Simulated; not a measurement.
# Vibrations at VN3H in C (Fd-3m)

Aim: the vibrational modes that VN3H brings to C (Fd-3m) at charge 0. Model: a cell of 216 host atoms with 1 site emptied, 3 N put on sites of the host and 1 H added, relaxed beforehand.

Measured beforehand: C-H stretch, tentatively VN3H centre: 3107 cm⁻¹ at 300 K, by FTIR microscopy, transmission; sample: CO2-rich single-crystal diamond plates, HPHT treated (“Shift of CO2-I absorption bands in diamond: a pressure or compositional effect  A FTIR mapping study”, 2021, arxiv:2102.00244). The runs below try to reproduce this.

Program: an electronic-structure code. Level of theory: plane-wave PAW DFT, PBEsol; finite-displacement force constants among the atoms nearest to a defect, the others at rest. Results are calculated unless marked as measured.

### 1. The starting structure

The cell holds 216 atoms: 212 C, 3 N and 1 H. Cell: a = 10.661 Å, b = 10.661 Å, c = 10.661 Å, α = 90.0°, β = 90.0°, γ = 90.0°. It derives from C (space group Fd-3m). Nearest the centre at fractional (0.417, 0.417, 0.417): H216 at 0.54 Å, C108 at 1.63 Å, N105 at 1.67 Å, N106 at 1.67 Å, N107 at 1.67 Å, C16 at 2.50 Å, C39 at 2.50 Å, C86 at 2.50 Å.

The cell's shortest repeat is 10.7 Å.

### 2. Vibrational modes, charge 0

Displacing only the atoms next to the defect is far cheaper than the whole cell and serves for modes that stay there; each atom costs up to six self-consistent solves.

The 5 atoms nearest to the defect's starting centre are displaced in turn, the others stay at rest.

phon.q0/input.yaml reads:

```yaml
crystal:
  lattice:
    - [10.661409, 0.0, 0.0]
    - [0.0, 10.661409, 0.0]
    - [0.0, 0.0, 10.661409]
  atoms:
    - { symbol: C, position: [0.00010093866, 9.912894e-05, 5.691819e-05] }
    - { symbol: C, position: [-0.00014501439, 0.16663114454, 0.16661002536] }
    - { symbol: C, position: [0.16663296449, -0.00014675951, 0.16660983684] }
    - { symbol: C, position: [0.16670733858, 0.16670550578, -0.00028508917] }
    - { symbol: C, position: [0.08338013592, 0.08337860581, 0.08327783863] }
    - { symbol: C, position: [0.08299451927, 0.24987472275, 0.249773292] }
    - { symbol: C, position: [0.24987660991, 0.08299158424, 0.249772409] }
    - { symbol: C, position: [0.24989547113, 0.24989276466, 0.08286434273] }
    - { symbol: C, position: [-2.441386e-05, -2.621355e-05, 0.33344068044] }
    - { symbol: C, position: [0.00063740282, 0.16714197976, 0.49986464108] }
    - { symbol: C, position: [0.16714241831, 0.00063534079, 0.49986465664] }
    - { symbol: C, position: [0.16590295415, 0.16590102997, 0.33316511915] }
    - { symbol: C, position: [0.08323902383, 0.08323711661, 0.41656940975] }
    - { symbol: C, position: [0.0849051518, 0.2509157885, 0.58266811034] }
    - { symbol: C, position: [0.25091449968, 0.08490270676, 0.58266828787] }
    - { symbol: C, position: [0.2509563158, 0.25095399487, 0.41305473272] }
    - { symbol: C, position: [0.00034322784, 0.00034105961, 0.66670374634] }
    - { symbol: C, position: [0.00034298282, 0.16687798128, 0.83324050754] }
    - { symbol: C, position: [0.16688012842, 0.00034103381, 0.83324051458] }
    - { symbol: C, position: [0.16745728808, 0.1674569672, 0.66612487549] }
    - { symbol: C, position: [0.08379323442, 0.08379093163, 0.74979055605] }
    - { symbol: C, position: [0.0836325719, 0.25010966332, 0.91640350213] }
    - { symbol: C, position: [0.25011146664, 0.08363107247, 0.9164034256] }
    - { symbol: C, position: [0.2509155326, 0.25091199815, 0.74867954582] }
    - { symbol: C, position: [-4.576054e-05, 0.33345240228, -0.00014309178] }
    - { symbol: C, position: [0.00044937244, 0.49990372119, 0.1670277924] }
    - { symbol: C, position: [0.16577471929, 0.33325891025, 0.16570625451] }
    - { symbol: C, position: [0.16676052086, 0.49999724622, 0.00015559935] }
    - { symbol: C, position: [0.08308206066, 0.41663895939, 0.08302442234] }
    - { symbol: C, position: [0.08464473507, 0.58284200749, 0.25073968608] }
[... 74 lines left out ...]
    - { symbol: "N", position: [0.32651758099, 0.32651784131, 0.3263113442] }
    - { symbol: "N", position: [0.32652154521, 0.50726838711, 0.50706657624] }
    - { symbol: "N", position: [0.50726805131, 0.32651677321, 0.50706589645] }
[... 102 lines left out ...]
    - { symbol: C, position: [0.83333165078, 0.66674953041, 0.83340350371] }
    - { symbol: C, position: [0.83334705532, 0.83334438859, 0.66678481933] }
    - { symbol: C, position: [0.74991746263, 0.74991549002, 0.75000647889] }
    - { symbol: C, position: [0.75012448574, 0.91676112414, 0.91682055776] }
    - { symbol: C, position: [0.91676333998, 0.75012224612, 0.9168204641] }
    - { symbol: C, position: [0.91683590037, 0.91683428705, 0.75010251623] }
    - { symbol: H, position: [0.44612551768, 0.4461301617, 0.38745572859] }
  host:
    repeats: [3, 3, 3]
    atoms:
      - { symbol: C, position: [0.0, 0.0, 0.0] }
      - { symbol: C, position: [0.0, 0.5, 0.5] }
      # ... 6 more atoms of the perfect host
basis:
  ecutwfc: 420
  xc_grid: 2
hamiltonian:
  xc: pbesol
kpoints:
  mp_grid: { grid: [1, 1, 1] }
scf:
  occupations: { method: fermi_dirac, width: 0.01 }
  max_iter: 80
output: {}
checkpoint:
  read: "../q0.relax_smeared.run"
  write: "../phon.q0.run"
  compress: false
  write_wavefunctions: false
  write_every: 100000
phonons:
  supercell: [1, 1, 1]
  displaced_sites: [104, 105, 106, 107, 215]
```

Command:

```sh
dft run input.yaml --threads 4 --pin off --max-ram 14131MiB --backend cpu --events-out ev --progress --plain --runs-dir out
```

Numbers of over 12 decimals in the logs are rounded to 6 here.

The log of the run:

```text
[... repeated set-up lines and file paths are left out, and long positions are rounded to six places ...]
Warning: the atoms were moved onto the symmetric positions of the space group found under crystal.symmetry.tolerance 1.0e-5 (fractional; [...]
Warning: checkpoint.read: the run can stay near the saved state's solution: 69 site(s) moved relative to the saved geometry (max |Δs| = 6.376e-6 fractional); [...]
Engine: dft, aarch64-unknown-linux-gnu
Pseudopotentials: kind: paw
Pseudopotential: C, paw, valence charge 4, recommended cutoff 420 eV (normal), C.paw
Pseudopotential: N, paw, valence charge 5, recommended cutoff 420 eV (normal), N.paw
Pseudopotential: H, paw, valence charge 1, recommended cutoff 420 eV (normal), H.paw
Functional definition: PBEsol
  exchange = pbesol_x
  correlation = pbesol_c
Crystal: 216 atoms, lattice volume = 1211.836 Å³
Basis set: ecut = 420 eV, 23703 PW (Γ), exchange–correlation on 144×144×144 points (8 copies of the dense FFT grid, shifted against one another)
Bands: 648, of which v1, the nominal top of the filled ones, is band 432 counted from 1 (431 counted from 0)
Symmetry: 6 space group operations
k-points: 1
Non-local potential: C, projectors of the file, l = 0: 2, l = 1: 2, l = 2: 1
Non-local potential: N, projectors of the file, l = 0: 2, l = 1: 2, l = 2: 1
Non-local potential: H, projectors of the file, l = 0: 2, l = 1: 1
PAW form: soft (Blöchl's): semilocal exchange-correlation on the pseudo side does not see the compensation charge
PAW frozen core: C, regenerated for the run's functional, and the local potential with it (the file was generated under x = pbe(κ = 0.804, μ = 0.219515), c = pbe(β = 0.066725))
PAW frozen core: N, regenerated for the run's functional, and the local potential with it (the file was generated under x = pbe(κ = 0.804, μ = 0.219515), c = pbe(β = 0.066725))
PAW one-centre angular grid: C, 110 points (default); XC on 64 Gauss nodes
PAW one-centre angular grid: N, 110 points (default); XC on 64 Gauss nodes
PAW one-centre angular grid: H, 110 points (default); XC on 64 Gauss nodes
Initial density: read from a saved state, or passed on in memory by an earlier SCF of this step, an earlier step, the calling program or the single point that the run made first, carried with its atoms to this geometry
Initial wavefunctions: pseudopotential atomic-orbital guess
Functional: x = pbesol(κ = 0.804, μ = 0.123457), c = pbesol(β = 0.046)
iter 1 solved again at ethr=6.38e-8 eV; its pass at ethr=3.10e-3 eV (dr2=5.51e-4 eV) is discarded
SCF iter   1: F=—  HF=-53440.397388 eV  |F-HF|=—  |Δ(HF+E_count)|=         —  Δρ=1.66e-6  dr2=1.77e-8  ethr=6.38e-8  ⟨swp⟩=11.0  Hψ=5419  notcnv=0  defer=1
eigensolver tolerance schedule: the retry pair's looser diagonalisation over-reported the residual by 31155.78 of it (diagonalisation noise at 1.79 of the residual, at the tolerance the schedule requests for it); [...]
preconditioner: auto → Resta (q_TF=auto, 2.579 Å⁻¹)  ε∞=4.4  [insulator: Δε(μ)=3.839 eV  Ē_g=17.036 eV  σ=0.010 eV  W_gap=1.00  n_scr=364 (ndim 8)  ℏωp=31.4 eV  f_vac=0.000  D(μ)=0.00/eV (n_scr^D=0)  ε∞_Penn≈4.4]
SCF iter   2: F=—  HF=-53440.402676 eV  |F-HF|=—  |Δ(HF+E_count)|=   5.29e-3  Δρ=8.45e-7  dr2=4.90e-9  ethr=2.05e-12  ⟨swp⟩=3.0  Hψ=1610  notcnv=0  defer=1
SCF iter   3: F=—  HF=-53440.402676 eV  |F-HF|=—  |Δ(HF+E_count)|=  1.96e-10  Δρ=4.62e-7  dr2=1.50e-9  ethr=1.00e-12  ⟨swp⟩=2.0  Hψ=444  notcnv=0  defer=1
SCF iter   4: F=—  HF=-53440.402676 eV  |F-HF|=—  |Δ(HF+E_count)|=  5.82e-11  Δρ=1.26e-7  dr2=1.63e-10  ethr=1.00e-12  ⟨swp⟩=1.0  Hψ=438  notcnv=0  defer=1
SCF iter   5: F=-53440.402676 eV  HF=-53440.402676 eV  |F-HF|=2.91e-11  |Δ(HF+E_count)|=  4.37e-11  Δρ=4.12e-8  dr2=9.27e-12  ethr=1.00e-12  ⟨swp⟩=14.0  Hψ=2719  notcnv=0
SCF 1 converged in 5 iterations: F = -53440.402676 eV  dr2 = 9.27e-12
[...]
Symmetry: 2 space group operations
[...]
SCF 2 converged in 7 iterations: F = -53440.402630 eV  dr2 = 3.24e-12
[...]
SCF 3 converged in 5 iterations: F = -53440.402629 eV  dr2 = 1.55e-12
[...]
SCF 4 converged in 7 iterations: F = -53440.402509 eV  dr2 = 3.54e-12
[...]
SCF 5 converged in 5 iterations: F = -53440.402521 eV  dr2 = 2.63e-12
Symmetry: 1 space group operations
[...]
SCF 6 converged in 8 iterations: F = -53440.402558 eV  dr2 = 1.41e-13
[...]
SCF 7 converged in 5 iterations: F = -53440.402554 eV  dr2 = 1.55e-12
[...]
SCF 8 converged in 8 iterations: F = -53440.402557 eV  dr2 = 1.58e-13
[...]
SCF 9 converged in 5 iterations: F = -53440.402560 eV  dr2 = 1.50e-12
SCF converged after 5 iterations
Free energy (F): -53440.402676 eV
Harris-Foulkes:  -53440.402676 eV  (|F-HF|=2.91e-11)
Internal energy: -53440.402676 eV  (E = F + TS)
E sigma→0 (E₀):  -53440.402676 eV
Fermi energy:    15.516141 eV
--- Per-component energies (eV) ---
  E_band       = 3741.166424
  E_kinetic    = 19993.271964
  E_local      = -13415.388615  (includes V_loc(G=0)·N_el)
  E_nonlocal   = 5808.779065
  E_hartree    = 2945.221138
  E_xc         = -10458.288889
  E_vxc        = -13029.964498  (∫ρ·V_xc dr)
  E_paw        = -20586.730751  (= ΣΔE_a)
  E_vpaw       = -1505.974785  (= ΣTr[D̂ρ^β])
  E_aug_tail   = 0.000816  (compensation charges beyond the density's cutoff)
  E_ewald      = -37731.825009
  E_core_change = 4.557604  (= ΣΔE_core)
  E_smearing   = -0.000000  (= −TS)
  E_closure    = -0.000000  (closes the sum)
  Σ components = -53440.402676   (vs F -53440.402676, Δ=0.00e0)
--- Forces (eV/Å), atoms counted from 1 ---
  atom   1  C     -0.00014532    -0.00014532    -0.00019408
  atom   2  C      0.00000599     0.00005077     0.00008156
  [... 13 atoms left out ...]
  atom  16  C     -0.00013287    -0.00013287     0.00080056
  [... 14 atoms left out ...]
  atom  31  C     -0.00043414     0.00052489    -0.00022528
  [... 7 atoms left out ...]
  atom  39  C     -0.00013287    -0.00080056     0.00013287
  [... 38 atoms left out ...]
  atom  78  C      0.00052489    -0.00043414    -0.00022528
  [... 7 atoms left out ...]
  atom  86  C     -0.00080056    -0.00013287     0.00013287
  [... 18 atoms left out ...]
  atom 105  N      0.00081716     0.00081716    -0.00062904
  atom 106  N      0.00081716     0.00062904    -0.00081716
  atom 107  N      0.00062904     0.00081716    -0.00081716
  atom 108  C     -0.00234225    -0.00234225     0.00234225
  [... 107 atoms left out ...]
  atom 216  H      0.00021861     0.00021861    -0.00021861
  max |Σ_I F_I| component: 1.11e-6 eV/Å
--- Band table (eV) ---
  k-point 0: bands = ["-8.3668", "-7.5487", "-7.4509", "-7.4509", [... 640 left out ...] "24.0923", "24.1004", "24.1095", "24.1095"]
--- Phonons: 8 displaced members + reference (amplitude 0.0025 Å, Σ member SCF iterations 50) ---
  symmetry images taken by strict's conditions (phonons.symmetry_images: auto; settled by no image being taken that strict refuses)
  force constants formed among 5 of 216 sites (N 104, N 105, N 106, C 107, H 215); the other 211 at rest. The modes move the named sites alone.
  the frequencies, the zero-point energy and the sums are of the block with the acoustic sum rule laid on its rows. Row sums over every site: 3.4e-4 eV/Å² at the most
  transpose residual: 7.9e-5 eV/Å²
  largest component of a force at the reference: 2.3e-3 eV/Å on a named site, 1.1e-3 eV/Å on a site at rest
  frequencies among the named sites at Γ of the cell (cm⁻¹): 675.22 675.22 700.65 852.44 916.31 925.25 925.25 939.51 939.51 951.80 981.98 981.98 1303.09 1303.09 3090.33
  unstable modes among the named sites: 0
  frequencies as built, with no sum rule (cm⁻¹): 675.22 675.22 700.65 852.44 916.31 925.25 925.25 939.52 939.52 951.80 981.98 981.98 1303.11 1303.11 3090.34
  zero-point energy: 1.001893 eV/cell   skipped modes (ω ≤ 0): 0
  not written: the harmonic force-constant file, the file of eigenvectors (these modes' are written with the force constants), the density of states and the dispersion, which are of every site
```

Elapsed: 3.7 min, on 4 threads of Arm Neoverse V1, shared host; peak memory 2.3 GiB.

Frequencies (cm⁻¹): 675, 675, 701, 852, 916, 925, 925, 940, 940, 952, 982, 982, 1303, 1303, 3090.

The highest modes, neighbours within 0.3 cm⁻¹ together, with the atoms that hold the largest share of the mass-weighted motion:

| mode (cm⁻¹) | modes | mostly on | share |
| --- | --- | --- | --- |
| 3090 | 1 | H216 | 0.93 |
| 1303 | 2 | H216 | 0.83 |
| 982 | 2 | C108 | 0.68 |
| 952 | 1 | 3 N atoms | 0.95 |
| 940 | 2 | 3 N atoms | 0.97 |
| 925 | 2 | 3 N atoms | 0.85 |
| 916 | 1 | 3 N atoms | 1.00 |
| 852 | 1 | C108 | 0.84 |

Displacements in the mode at 3090 cm⁻¹, the longest set to 1:

| atom | x | y | z |
| --- | --- | --- | --- |
| H216 | -0.58 | -0.58 | 0.58 |
| C108 | 0.05 | 0.05 | -0.05 |

The same force constants with one atom's mass changed (harmonic; one of equivalent atoms and modes; a selection: the three modes with most weight on each atom were tried, and rows pass where the shift fits the atom's share). 0.113 u is the muon, whose zero-point motion makes the harmonic value poor.

| atom | mass (u) | new mass (u) | mode (cm⁻¹) | with the new mass (cm⁻¹) | old over new |
| --- | --- | --- | --- | --- | --- |
| C108 | 12.011 | 13.003 | 982 | 959 | 1.024 |
| C108 | 12.011 | 13.003 | 852 | 824 | 1.034 |
| C108 | 12.011 | 14.003 | 982 | 948 | 1.035 |
| C108 | 12.011 | 14.003 | 852 | 799 | 1.067 |
| H216 | 1.008 | 0.113 | 3090 | 8932 | 0.346 |
| H216 | 1.008 | 2.014 | 3090 | 2270 | 1.361 |
| H216 | 1.008 | 2.014 | 1303 | 1083 | 1.203 |
| H216 | 1.008 | 3.016 | 3090 | 1930 | 1.602 |

### 3. Outcome

```yaml
atoms_displaced: 5
highest_modes: 3090, 1303 (2 modes), 982 (2 modes), 952 cm⁻¹
highest_mode_lies_on: H216, share 0.93
frequencies_pbesol_computed_and_measured: 3090 and 3107 cm⁻¹
```

**Reading.** The highest mode among the displaced atoms lies at 3090 cm⁻¹, with a share of 0.93 on H216. More than 3 % above the host's highest zone-centre mode (1307 cm⁻¹, from a linear-response run of the host's unit cell, which may be at another functional or a lower cutoff, so it is good to some per cent) lie 3090 cm⁻¹ (H216). A mode above the host's spectrum can't spread into the crystal, and holding atoms can only lower the highest mode, so that one is local unless the host has higher modes off the zone centre. In the relaxed cell the nearest neighbours of H216 are C108 at 1.09 Å, N106 at 1.92 Å and N105 at 1.92 Å. Deuterium moves the 3090 cm⁻¹ mode to 2270 cm⁻¹, a ratio of 1.361 against √2 = 1.414 for a hydrogen on a fixed wall. These values are harmonic: anharmonicity lowers a free stretch of hydrogen by some per cent, and for hydrogen in a short hydrogen bond or a bridge it is much larger. Against the measured 3107 cm⁻¹ (arxiv:2102.00244), the nearest computed mode is 3090 cm⁻¹: 17 cm⁻¹ too low (1 %). The measured line is paired with the nearest computed mode by frequency alone. Limits: harmonic modes at zero temperature, the far atoms held, one cell of 216 atoms sampled at the zone centre, and PBEsol's own bond lengths, which move frequencies by a few per cent.

[Logs are printed without paths, hosts, clocks, repeated set-up lines and the standing remarks that a program may print on its own settings, such as how far it seeks lower states.]

[Hosts, paths, dates, database ids (printed as entryN), source tags and the programs' standing remarks are cut or masked in the printed files.]

[For some hosts the program warned that the k-mesh of the response run may be too coarse for force constants and the static dielectric constant; such warnings are not shown here.]
